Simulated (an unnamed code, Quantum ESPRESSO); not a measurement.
## HoBi (Fm-3m): faulty phonon inputs

What do faulty inputs do to a phonon run on HoBi (Fm-3m)?

Method: DFT PBEsol, scalar-relativistic, plane waves, PseudoDojo norm-conserving, 4f in core pseudopotentials, in Quantum ESPRESSO 7.5.

## Step 1: The structure

The structure is cubic, space group Fm-3m (No. 225). Conventional cell: a = 6.188 Å, b = 6.188 Å, c = 6.188 Å, α = 90.00°, β = 90.00°, γ = 90.00°. Ho has 6 Bi at 3.09 Å nearest. Nearest to Bi lie 6 Ho at 3.09 Å. Farther neighbours are not listed.

Structure file:

```
Ho Bi
1.0
    -3.09415    0.00000    3.09415
     0.00000    3.09415    3.09415
    -3.09415    3.09415    0.00000
Ho Bi
1 1
Direct
  0.00000 0.00000 0.00000
  0.50000 0.50000 0.50000
```

## Step 2: Ground state

Perturbation theory inherits every error of the wavefunctions, so the threshold is set near the limit of the arithmetic. Occupations are smeared.

scf.in

```
&control
   calculation = 'scf'
   prefix = 'x'
   outdir = './tmp'
   pseudo_dir = './pseudo'
   tprnfor = .true.
   tstress = .true.
/
&system
   ibrav = 2
   celldm(1) = 11.69421046
   nat = 2
   ntyp = 2
   ecutwfc = 58.0
   input_dft = 'pbesol'
   occupations = 'smearing'
   smearing = 'mv'
   degauss = 0.02
/
&electrons
   conv_thr = 1.0d-12
   mixing_beta = 0.7
   electron_maxstep = 100
/
ATOMIC_SPECIES
 Ho    164.9303  Ho.upf
 Bi    208.9804  Bi.upf
ATOMIC_POSITIONS crystal
 Ho     0.000000000   0.000000000   0.000000000
 Bi     0.500000000   0.500000000   0.500000000
K_POINTS automatic
 8 8 8 0 0 0
```

On the command line:

```console
> OMP_NUM_THREADS=1 mpirun -n 4 pw.x -nk 4 -in scf.in > scf.out
```

Log:

```text
[banners, grids, parts of the stress and lines that vanish by symmetry left out]
Program PWSCF v.7.5
     IMPORTANT: XC functional enforced from input :
     Exchange-correlation= PBESOL
                           (   1   4  10   8   0   0   0)
[...]
kinetic-energy cutoff     =      58.0000  Ry
     charge density cutoff     =     232.0000  Ry
     scf convergence threshold =      1.0E-12
[...]
Exchange-correlation= PBESOL
                           (   1   4  10   8   0   0   0)
[...]
48 Sym. Ops., with inversion, found
[...]
number of k points=    29  Marzari-Vanderbilt smearing, width (Ry)=  0.0200
[...]
End of self-consistent calculation
[...]
the Fermi energy is    11.4242 ev
!    total energy              =    -252.08908360 Ry
[...]
convergence has been achieved in  10 iterations
[...]
atom    1 type  1   force =     0.00000000    0.00000000    0.00000000
     atom    2 type  2   force =     0.00000000    0.00000000    0.00000000
     Total force =     0.000000     Total SCF correction =     0.000000
[...]
total   stress  (Ry/bohr**3)                   (kbar)     P=       -0.90
[...]
XML data file, charge density, pseudopotentials, collected wavefunctions

   JOB DONE.
```

It took 9.8 s on 4 MPI ranks of Arm Neoverse V2, shared host; 39 s of CPU time.

Read from the output:

```yaml
volume_per_atom: 29.62 Å³
pressure: -0.09000 GPa
gap_on_the_k_mesh: 0 eV
```

The cell stands at -0.090 GPa, close enough for phonons.

## Step 3: Linear response at Γ

At q = 0 one unit cell holds all displacements; symmetry groups them into irreducible representations that are solved one by one. With smeared occupations no response to a homogeneous field can be asked.

ph.in

```
phonons
&inputph
   prefix = 'x'
   outdir = './tmp'
   fildyn = 'g.dyn'
   tr2_ph = 1.0d-18
   alpha_mix(1) = 0.4
   nmix_ph = 8
/
0.000000000 0.000000000 0.000000000
```

On the command line:

```console
> OMP_NUM_THREADS=1 mpirun -n 4 ph.x -nk 4 -in ph.in > ph.out
```

Log:

```text
[banners, grids, parts of the stress and lines that vanish by symmetry left out]
[banner, memory and clock lines left out]
Program PHONON v.7.5

     ./tmp/x.save/

     IMPORTANT: XC functional enforced from input :
     Exchange-correlation= PBESOL
                           (   1   4  10   8   0   0   0)
     Any further DFT definition will be discarded
     Please, verify this is what you really want

     G-vector sticks info

     Reading collected, re-writing distributed wavefunctions in ./tmp/

     Number and degeneracy of irreps per q-point
       N         xq(1)         xq(2)         xq(3)   N irreps
       1   0.000000000   0.000000000   0.000000000       2
        3   3

     Calculation of q =    0.0000000   0.0000000   0.0000000

     phonons

     bravais-lattice index     =            2
     lattice parameter (alat)  =      11.6942  a.u.
     unit-cell volume          =     399.8091 (a.u.)^3
     number of atoms/cell      =            2
     number of atomic types    =            2
     kinetic-energy cut-off    =      58.0000  Ry
     charge density cut-off    =     232.0000  Ry
     convergence threshold     =      1.0E-18
     beta                      =       0.4000
     number of iterations used =            8
     Exchange-correlation= PBESOL
                           (   1   4  10   8   0   0   0)

     celldm(1)=   11.69421  celldm(2)=    0.00000  celldm(3)=    0.00000
     celldm(4)=    0.00000  celldm(5)=    0.00000  celldm(6)=    0.00000

     crystal axes: (cart. coord. in units of alat)
               a(1) = ( -0.5000  0.0000  0.5000 )
               a(2) = (  0.0000  0.5000  0.5000 )
               a(3) = ( -0.5000  0.5000  0.0000 )

     reciprocal axes: (cart. coord. in units 2 pi/alat)
               b(1) = ( -1.0000 -1.0000  1.0000 )
               b(2) = (  1.0000  1.0000  1.0000 )
               b(3) = ( -1.0000  1.0000 -1.0000 )

     Atoms inside the unit cell:

     Cartesian axes

     site n.  atom      mass           positions (alat units)
        1  Ho    164.9303   tau(    1) = (    0.00000    0.00000    0.00000  )
        2  Bi    208.9804   tau(    2) = (   -0.50000    0.50000    0.50000  )

     Computing dynamical matrix for
                    q = (   0.0000000   0.0000000   0.0000000 )

     49 Sym.Ops. (with q -> -q+G )

     G cutoff =  803.6558  (  23829 G-vectors)     FFT grid: ( 45, 45, 45)

     number of k points=    29  Marzari-Vanderbilt smearing, width (Ry)=  0.0200
                       cart. coord. in units 2pi/alat
        k(    1) = (   0.0000000   0.0000000   0.0000000), wk =   0.0039062
        k(    2) = (  -0.1250000   0.1250000  -0.1250000), wk =   0.0312500
        k(    3) = (  -0.2500000   0.2500000  -0.2500000), wk =   0.0312500
        [... further k-points left out ...]

     PseudoPot. # 1 for Ho read from file:
     ./pseudo/Ho.upf
     Pseudo is Norm-conserving + core correction, Zval = 11.0
     Using radial grid of 1866 points,  7 beta functions with:
                l(1) =   0
                l(2) =   0
                l(3) =   1
                l(4) =   1
                l(5) =   2
                l(6) =   2
                l(7) =   3

     PseudoPot. # 2 for Bi read from file:
     ./pseudo/Bi.upf
     Pseudo is Norm-conserving + core correction, Zval = 15.0
     Using radial grid of 1472 points,  6 beta functions with:
                l(1) =   0
                l(2) =   0
                l(3) =   1
                l(4) =   1
                l(5) =   2
                l(6) =   2

     Mode symmetry, O_h (m-3m)  point group:

     Atomic displacements:
     There are    2 irreducible representations

     Representation     1      3 modes -  To be done

     Representation     2      3 modes -  To be done

     Alpha used in Ewald sum =   2.2000

     Representation #   1 modes #   1   2   3

     Self-consistent Calculation
      thresh= 1.000E-02 alpha_mix =  0.400 |ddv_scf|^2 =  1.970E-06
      thresh= 1.404E-04 alpha_mix =  0.400 |ddv_scf|^2 =  2.203E-08
      thresh= 1.484E-05 alpha_mix =  0.400 |ddv_scf|^2 =  1.339E-09
      thresh= 3.659E-06 alpha_mix =  0.400 |ddv_scf|^2 =  6.836E-11
      thresh= 8.268E-07 alpha_mix =  0.400 |ddv_scf|^2 =  3.488E-12
      thresh= 1.868E-07 alpha_mix =  0.400 |ddv_scf|^2 =  5.948E-14
      thresh= 2.439E-08 alpha_mix =  0.400 |ddv_scf|^2 =  1.120E-14
      thresh= 1.058E-08 alpha_mix =  0.400 |ddv_scf|^2 =  7.933E-17
      thresh= 8.907E-10 alpha_mix =  0.400 |ddv_scf|^2 =  1.255E-18
      thresh= 1.120E-10 alpha_mix =  0.400 |ddv_scf|^2 =  1.744E-19

     End of self-consistent calculation

     Convergence has been achieved

     Representation #   2 modes #   4   5   6

     Self-consistent Calculation
      thresh= 1.000E-02 alpha_mix =  0.400 |ddv_scf|^2 =  5.344E-07
      thresh= 7.310E-05 alpha_mix =  0.400 |ddv_scf|^2 =  2.878E-08
      thresh= 1.696E-05 alpha_mix =  0.400 |ddv_scf|^2 =  6.995E-10
      thresh= 2.645E-06 alpha_mix =  0.400 |ddv_scf|^2 =  7.136E-11
      thresh= 8.447E-07 alpha_mix =  0.400 |ddv_scf|^2 =  1.187E-12
      thresh= 1.090E-07 alpha_mix =  0.400 |ddv_scf|^2 =  2.183E-14
      thresh= 1.477E-08 alpha_mix =  0.400 |ddv_scf|^2 =  2.518E-15
      thresh= 5.018E-09 alpha_mix =  0.400 |ddv_scf|^2 =  3.074E-17
      thresh= 5.544E-10 alpha_mix =  0.400 |ddv_scf|^2 =  5.089E-19

     End of self-consistent calculation

     Convergence has been achieved

     Number of q in the star =    1
     List of q in the star:
          1   0.000000000   0.000000000   0.000000000

     Diagonalizing the dynamical matrix

     q = (    0.000000000   0.000000000   0.000000000 )

 **************************************************************************
     freq (    1) =      -0.054173 [THz] =      -1.807031 [cm-1]
     freq (    2) =      -0.054173 [THz] =      -1.807031 [cm-1]
     freq (    3) =      -0.054173 [THz] =      -1.807031 [cm-1]
     freq (    4) =       3.735471 [THz] =     124.601911 [cm-1]
     freq (    5) =       3.735471 [THz] =     124.601911 [cm-1]
     freq (    6) =       3.735471 [THz] =     124.601911 [cm-1]
 **************************************************************************

     Mode symmetry, O_h (m-3m)  point group:

     freq (   1-   3) =         -1.8  [cm-1]   --> T_1u G_15  G_4- I
     freq (   4-   6) =        124.6  [cm-1]   --> T_1u G_15  G_4- I
```

Wall time 2.2 min (4 MPI ranks); 8.9 min of CPU time.

Read from the output:

| Item | Value |
| --- | --- |
| largest acoustic frequency at the zone centre before the sum rule | -1.81 cm⁻¹ |
| highest optical zone-centre mode (no LO-TO term) | 124.6 cm⁻¹ |
| lowest optical zone-centre mode | 124.6 cm⁻¹ |

The acoustic modes at Γ come out as far as 1.8 cm⁻¹ from zero, where they should vanish, a small numerical error.

## Step 4: Self-consistent run for the response: a smearing far too narrow for the mesh

Changes to scf.in since step 2:

```diff
@@ -17,8 +17,8 @@
    smearing = 'mv'
-   degauss = 0.02
+   degauss = 5.0d-04
 /
 &electrons
-   conv_thr = 1.0d-12
+   conv_thr = 1.0d-10
    mixing_beta = 0.7
-   electron_maxstep = 100
+   electron_maxstep = 60
 /
```

On the command line:

```console
> OMP_NUM_THREADS=1 mpirun -n 4 pw.x -nk 4 -in scf.in > scf.out
```

Log:

```text
[banners, grids, parts of the stress and lines that vanish by symmetry left out]
[banner, memory and clock lines left out]
Program PWSCF v.7.5

[...]
Exchange-correlation= PBESOL
                           (   1   4  10   8   0   0   0)
[...]
kinetic-energy cutoff     =      58.0000  Ry
     charge density cutoff     =     232.0000  Ry
     scf convergence threshold =      1.0E-10
[...]
Exchange-correlation= PBESOL
                           (   1   4  10   8   0   0   0)
[...]
48 Sym. Ops., with inversion, found
[...]
number of k points=    29  Marzari-Vanderbilt smearing, width (Ry)=  0.0005
[...]
End of self-consistent calculation
[...]
the Fermi energy is    11.4112 ev
!    total energy              =    -252.08889972 Ry
[...]
convergence has been achieved in   9 iterations
[...]
atom    1 type  1   force =     0.00000000    0.00000000    0.00000000
     atom    2 type  2   force =     0.00000000    0.00000000    0.00000000
     Total force =     0.000000     Total SCF correction =     0.000000
[...]
total   stress  (Ry/bohr**3)                   (kbar)     P=       -0.29
[...]
XML data file, charge density, pseudopotentials, collected wavefunctions
```

Elapsed: 9.1 s, on 4 MPI ranks; 36 s of CPU time.

The program raised no error, yet the settings are not those of a careful run.

The fault: a smearing far too narrow for the mesh; the pressure is -0.02900 GPa against -0.09000 GPa in the sound run.

With so few points the Fermi surface is sampled by chance; width and mesh have to be chosen together.

## Step 5: What came out

| Quantity | Value |
| --- | --- |
| A smearing far too narrow for the mesh (pw.x) | ran to the end; the pressure is -0.02900 GPa against -0.09000 GPa in the sound run |

In words: It runs on without an error for a smearing far too narrow for the mesh; there the results, not the exit status, have to be read.

[Host names and launcher messages were left out of these logs when they were recorded.]

[Logs are printed without paths, hosts, clocks, repeated set-up lines and the standing remarks that a program may print on its own settings, such as how far it seeks lower states.]

[Hosts, paths, dates, database ids (printed as entryN), source tags and the programs' standing remarks are cut or masked in the printed files.]
